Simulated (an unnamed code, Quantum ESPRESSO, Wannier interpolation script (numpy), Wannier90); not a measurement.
# GaFe3: intrinsic Hall effects, part 3 of 4

Aim: the intrinsic anomalous Hall and Nernst conductivities of GaFe3, and how far they are converged.

Quantum ESPRESSO and Wannier90; PBE, plane waves, spinors with spin–orbit coupling; Wannier interpolation.

So far, Hall vector (S/cm (yz): step 8 (Hall conductivity by postw90) -490.

### Step 9. Sums over the zone

Level of this step: Wannier interpolation of PBE plane-wave DFT on spinors with spin-orbit coupling, PseudoDojo norm-conserving fully relativistic potentials; rigid bands, intrinsic parts; majority spin along the axis (Wannier interpolation script (numpy)).

The Berry curvature peaks sharply where spin–orbit coupling splits states near the Fermi energy, so the sum is repeated on finer meshes, and a temperature smooths the occupation step.

A script takes Wannier90's subspace and gauge as they are, with no iterations of its own, and reads the exact spin matrices. Pairs of states closer than 0.02 eV are damped in the spin and orbital sums (the key broadening serves the optics alone). Meshes are rounded to multiples of the Wannier mesh, and the results are averaged over the point group, which imposes its zeros and equalities. The key l_leaves_out drops the listed p shells from the orbital operator. Vectors are given as (σ_yz, σ_zx, σ_xy). The axis is that of the majority spin, which the programs print as a positive magnetization (up less down electrons); the magnetic moment of electrons points against their spin, so papers that count along it give the other sign.

berry.in reads:

```
seed = w
model = wannier90
reduce_mesh = true
fermi_energy = 17.68163
temperature = 300
threads = 8
electrons = 27
moments = -0.046 -0.046 -0.046  1.433 1.433 1.433  1.270 1.270 1.270  1.270 1.270 1.270
meshes = 20 20 20  40 40 40  64 64 64
outer_window = 7.12 61.48
frozen_window = 7.12 20.68
l_leaves_out = 4 7 10  # p shells of the metals
broadening = 0.1
plane = -0.5 -0.5 -0.0  1 0 0  0 1 0
plane_points = 61
node_window = 0.2
node_mesh = 10
```

On the command line:

```console
python berry.py berry.in
```

The program printed:

```text
Wannier interpolation of Berry-phase quantities

 bands 126, functions 62, k-points 64 (4 4 4), neighbours 8
 states in the outer window: 110 to 125; frozen: 32 to 38
 subspace: Omega_I = 38.5758 A^2 [...]; least singular value of the projections 2.69e-01; [...]; share on the trial orbitals 0.9781
 total spread 69.5933 A^2
   n      centre (A)                     spread (A^2)
   1    0.0000    0.0000    0.0000     1.2906
   2    0.0000    0.0000    0.0000     1.2814
   3    0.0000    0.0000    0.0000     1.3381
   4    0.0000    0.0000    0.0000     1.3277
   5    0.0000    0.0000    0.0000     1.3381
   6    0.0000    0.0000    0.0000     1.3277
[...]
sums are averaged over 12 operations of the point group (6 with time reversal)
 Fermi level of the model for 27 electrons at 300 K: 17.6466 eV (-35 meV from the typed one)
 model ready after 22 s

 anomalous Hall conductivity at the Fermi level (S/cm)
   mesh            T = 0: yz          zx          xy    |  T: yz          zx          xy       seconds   points summed
   20   20   20       -554.6      -554.6      -554.6  |      -558.5      -558.5      -558.5      25.8      8000
   40   40   40       -687.7      -687.7      -687.7  |      -570.8      -570.8      -570.8      23.5      7424
   64   64   64       -692.8      -692.8      -692.8  |      -582.2      -582.2      -582.2      81.8     26688
 mesh 20 20 20: spin Hall z:xy x:yz y:zx    -123.8    -123.8    -123.8; orbital    1718.5    1718.5    1718.5; Nernst   0.185   0.185   0.185
 mesh 40 40 40: spin Hall z:xy x:yz y:zx    -130.1    -130.1    -130.1; orbital    1721.1    1721.1    1721.1; Nernst  -0.387  -0.387  -0.387
 mesh 64 64 64: spin Hall z:xy x:yz y:zx    -123.3    -123.3    -123.3; orbital    1718.8    1718.8    1718.8; Nernst   0.117   0.117   0.117
 largest part removed by the averaging on the shifted mesh 20 20 20 (noise of model and mesh): ahc 43, shc 53, ohc 32

 at the Fermi level, T = 300 K: states below 27.000, density of states 4.574 /eV a cell
 anomalous Nernst conductivity yz zx xy (A/(m K)):     0.117     0.117     0.117
 plasma energies xx yy zz (eV):    4.884    4.884    4.884
 spin moment of the model (muB):    3.838    3.838    3.838
 orbital moment about the atoms (muB):   0.1471   0.1471   0.1471
 spin Hall conductivity ((hbar/e) S/cm); rows current, columns field
   x         0.0     -111.6      111.6
           140.5       23.5     -123.3
          -140.5      123.3      -23.5
   y       -23.5     -140.5      123.3
           111.6        0.0     -111.6
          -123.3      140.5       23.5
   z        23.5     -123.3      140.5
           123.3      -23.5     -140.5
          -111.6      111.6        0.0
 orbital (atom-centred) Hall conductivity ((hbar/e) S/cm); rows current, columns field
   x         0.0       10.5      -10.5
             4.2       12.2     1718.8
            -4.2    -1718.8      -12.2
   y       -12.2       -4.2    -1718.8
           -10.5        0.0       10.5
          1718.8        4.2       12.2
   z        12.2     1718.8        4.2
         -1718.8      -12.2       -4.2
            10.5      -10.5        0.0
[...]
curvature map on 61 x 61 points: largest |Omega| x y z (A^2)      663.7      663.7      653.8

 touching points of neighbouring bands within 0.2 eV: 40 found (48 s; the search isn't exhaustive)
    k (fractional)              lower band  E-EF (eV)  Chern number
  -0.3972  -0.3972   0.0416       28      -0.037 line or unresolved
  -0.3972   0.0416  -0.3972       28      -0.037 line or unresolved
   0.0416  -0.3972  -0.3972       28      -0.037 line or unresolved
  -0.2169   0.2197   0.2197       27      -0.001 line or unresolved
   0.2197  -0.2169   0.2197       27      -0.001 line or unresolved
   0.2197   0.2197  -0.2169       27      -0.001 line or unresolved
   0.4298   0.4298   0.0308       29      -0.009 line or unresolved
   0.4298   0.0308   0.4298       29      -0.009 line or unresolved
   0.0308   0.4298   0.4298       29      -0.009 line or unresolved
  -0.4065   0.0973  -0.3284       29      -0.021 line or unresolved
   0.0973  -0.3284  -0.4065       29      -0.021 line or unresolved
  -0.4065  -0.3284   0.0973       29      -0.021 line or unresolved
  -0.3284  -0.4065   0.0973       29      -0.021 line or unresolved
  -0.3284   0.0973  -0.4065       29      -0.021 line or unresolved
   0.0973  -0.4065  -0.3284       29      -0.021 line or unresolved
  -0.1306  -0.3544  -0.3544       26       0.121 line or unresolved
  -0.3544  -0.1306  -0.3544       26       0.121 line or unresolved
  -0.3544  -0.3544  -0.1306       26       0.121 line or unresolved
   0.0158  -0.4351  -0.2407       27      -0.022 line or unresolved
   0.0158  -0.2407  -0.4351       27      -0.022 line or unresolved
  -0.4351  -0.2407   0.0158       27      -0.022 line or unresolved
  -0.2407   0.0158  -0.4351       27      -0.022 line or unresolved
  -0.4351   0.0158  -0.2407       27      -0.022 line or unresolved
  -0.2407  -0.4351   0.0158       27      -0.022 line or unresolved
   0.1491  -0.2653   0.1491       27       0.073 line or unresolved
   0.1491   0.1491  -0.2653       27       0.073 line or unresolved
  -0.2653   0.1491   0.1491       27       0.073 line or unresolved
  -0.0973   0.4065   0.3284       29      -0.021 line or unresolved
   0.3284   0.4065  -0.0973       29      -0.021 line or unresolved
   0.3284  -0.0973   0.4065       29      -0.021 line or unresolved
   0.4065  -0.0973   0.3284       29      -0.021 line or unresolved
  -0.0973   0.3284   0.4065       29      -0.021 line or unresolved
   0.4065   0.3284  -0.0973       29      -0.021 line or unresolved
  -0.4915   0.0822   0.3711       26      -0.161 line or unresolved
  -0.4915   0.3711   0.0822       26      -0.161 line or unresolved
   0.3711   0.0822  -0.4915       26      -0.161 line or unresolved
   0.0822   0.3711  -0.4915       26      -0.161 line or unresolved
   0.0822  -0.4915   0.3711       26      -0.161 line or unresolved
   0.3711  -0.4915   0.0822       26      -0.161 line or unresolved
  -0.2863  -0.2863   0.4112       26      -0.140 line or unresolved

 done after 239 s
```

Wall time 4 min (8 threads of Arm Neoverse N1, shared host); peak memory 0.98 GiB.

Counting electrons on the dense mesh moves the Fermi energy by -35 meV from the typed one; the mesh and smearing of the self-consistent run and the miss of the model all enter. All sums of the script use the moved value.

The model follows the run's bands within 1.5 eV of the Fermi energy to 11 meV r.m.s. and 126 meV at worst, inside the 50 and 400 meV that were set as limits.

On the meshes from coarse to fine the Hall conductivity along the spin axis at 300 K reads -967, -989 and -1008 S/cm. The last step changes it by about 2 %, in the same direction as the step before and not much less, so it is still drifting.

T = 300 K, mesh [64, 64, 64]. Table of anomalous Hall conductivity, yz = zx = xy by shift of the Fermi energy, zero at the neutral filling:

```
shift of the Fermi energy (eV)  anomalous Hall conductivity, yz = zx = xy (S/cm)
                         -1.50                                              -313
                         -1.40                                             -46.7
                         -1.30                                             -23.1
                         -1.20                                             -78.5
                         -1.10                                              -139
                         -1.00                                              -1.9
                         -0.90                                              -128
                         -0.80                                              -449
                         -0.65                                              -947
                         -0.55                                              -413
                         -0.45                                              -350
                         -0.35                                              -482
                         -0.25                                              -310
                         -0.15                                              -112
                         -0.05                                              -496
                          0.00                                              -582
                          0.05                                              -522
                          0.15                                              -269
                          0.25                                              -198
                          0.35                                              -208
                          0.45                                             -68.8
                          0.55                                               -26
                          0.65                                             -29.9
                          0.80                                             -37.4
                          0.90                                             -40.8
                          1.00                                             -40.4
                          1.10                                             -38.1
                          1.20                                               8.3
                          1.30                                               101
                          1.40                                               298
                          1.50                                               545
```

Sign(Ω) log10(1 + |Ω|/Å²), Ω along x of the filled states over k along [1.0, 0.0, 0.0] and k along [0.0, 1.0, 0.0].

Ten even steps from '0' (-1.00) to '9' (1.77), each cell a mean:
```
333344444456975565144444453333
333344444579975542000123453333
334444445666654333432101122533
344444455555333333333333445323
333444444444333333333333446443
444444444433333333333333346644
445555444333333333333333344944
566654443333333333333333334944
699654433333333333333333333577
898653333333333333333333333467
555333333333333333333333333455
554333333333333333333333333555
764333333333333333333333356898
775333333333333333333334456996
449433333333333333333344456665
449443333333333333333444555544
446643333333333333334444444444
344644333333333333444444444333
323544333333333333555554444443
335221101234333456666544444433
333354321000245579975444443333
333354444441565579654444443333
```
Columns: k along [1.0, 0.0, 0.0] from -0.5 to 0.5; rows upwards: k along [0.0, 1.0, 0.0] from -0.5 to 0.5.

Touching points found near the Fermi energy:

```
     k1       k2       k3  lower band of the model  E - EF (eV)  Chern number (0: line or unresolved)
-0.3972  -0.3972   0.0416                       28       -0.037                                     0
-0.3972   0.0416  -0.3972                       28       -0.037                                     0
 0.0416  -0.3972  -0.3972                       28       -0.037                                     0
-0.2169   0.2197   0.2197                       27       -0.001                                     0
 0.2197  -0.2169   0.2197                       27       -0.001                                     0
 0.2197   0.2197  -0.2169                       27       -0.001                                     0
 0.4298   0.4298   0.0308                       29       -0.009                                     0
 0.4298   0.0308   0.4298                       29       -0.009                                     0
 0.0308   0.4298   0.4298                       29       -0.009                                     0
-0.4065   0.0973  -0.3284                       29       -0.021                                     0
 0.0973  -0.3284  -0.4065                       29       -0.021                                     0
-0.4065  -0.3284   0.0973                       29       -0.021                                     0
-0.3284  -0.4065   0.0973                       29       -0.021                                     0
-0.3284   0.0973  -0.4065                       29       -0.021                                     0
 0.0973  -0.4065  -0.3284                       29       -0.021                                     0
-0.1306  -0.3544  -0.3544                       26        0.121                                     0
-0.3544  -0.1306  -0.3544                       26        0.121                                     0
-0.3544  -0.3544  -0.1306                       26        0.121                                     0
 0.0158  -0.4351  -0.2407                       27       -0.022                                     0
 0.0158  -0.2407  -0.4351                       27       -0.022                                     0
-0.4351  -0.2407   0.0158                       27       -0.022                                     0
-0.2407   0.0158  -0.4351                       27       -0.022                                     0
-0.4351   0.0158  -0.2407                       27       -0.022                                     0
-0.2407  -0.4351   0.0158                       27       -0.022                                     0
 0.1491  -0.2653   0.1491                       27        0.073                                     0
 0.1491   0.1491  -0.2653                       27        0.073                                     0
-0.2653   0.1491   0.1491                       27        0.073                                     0
-0.0973   0.4065   0.3284                       29       -0.021                                     0
 0.3284   0.4065  -0.0973                       29       -0.021                                     0
 0.3284  -0.0973   0.4065                       29       -0.021                                     0
 0.4065  -0.0973   0.3284                       29       -0.021                                     0
-0.0973   0.3284   0.4065                       29       -0.021                                     0
 0.4065   0.3284  -0.0973                       29       -0.021                                     0
-0.4915   0.0822   0.3711                       26       -0.161                                     0
-0.4915   0.3711   0.0822                       26       -0.161                                     0
 0.3711   0.0822  -0.4915                       26       -0.161                                     0
 0.0822   0.3711  -0.4915                       26       -0.161                                     0
 0.0822  -0.4915   0.3711                       26       -0.161                                     0
 0.3711  -0.4915   0.0822                       26       -0.161                                     0
-0.2863  -0.2863   0.4112                       26        -0.14                                     0
```

[end of part 3 of 4]

[Logs and program files are shortened in this print: banners, set-up blocks, solver, clock and traceback lines can be left out without a mark of their own.]

[Logs are printed without paths, hosts, clocks, repeated set-up lines and the standing remarks that a program may print on its own settings, such as how far it seeks lower states.]

[Hosts, paths, dates, database ids (printed as entryN), source tags and the programs' standing remarks are cut or masked in the printed files.]

[Where a cell is said to come from a database of computed structures, the database is the Materials Project.]

[Lattice constants of own cells that a recipe calls measured were typed without a cited source.]

[This study's Quantum ESPRESSO runs used version 7.5.]
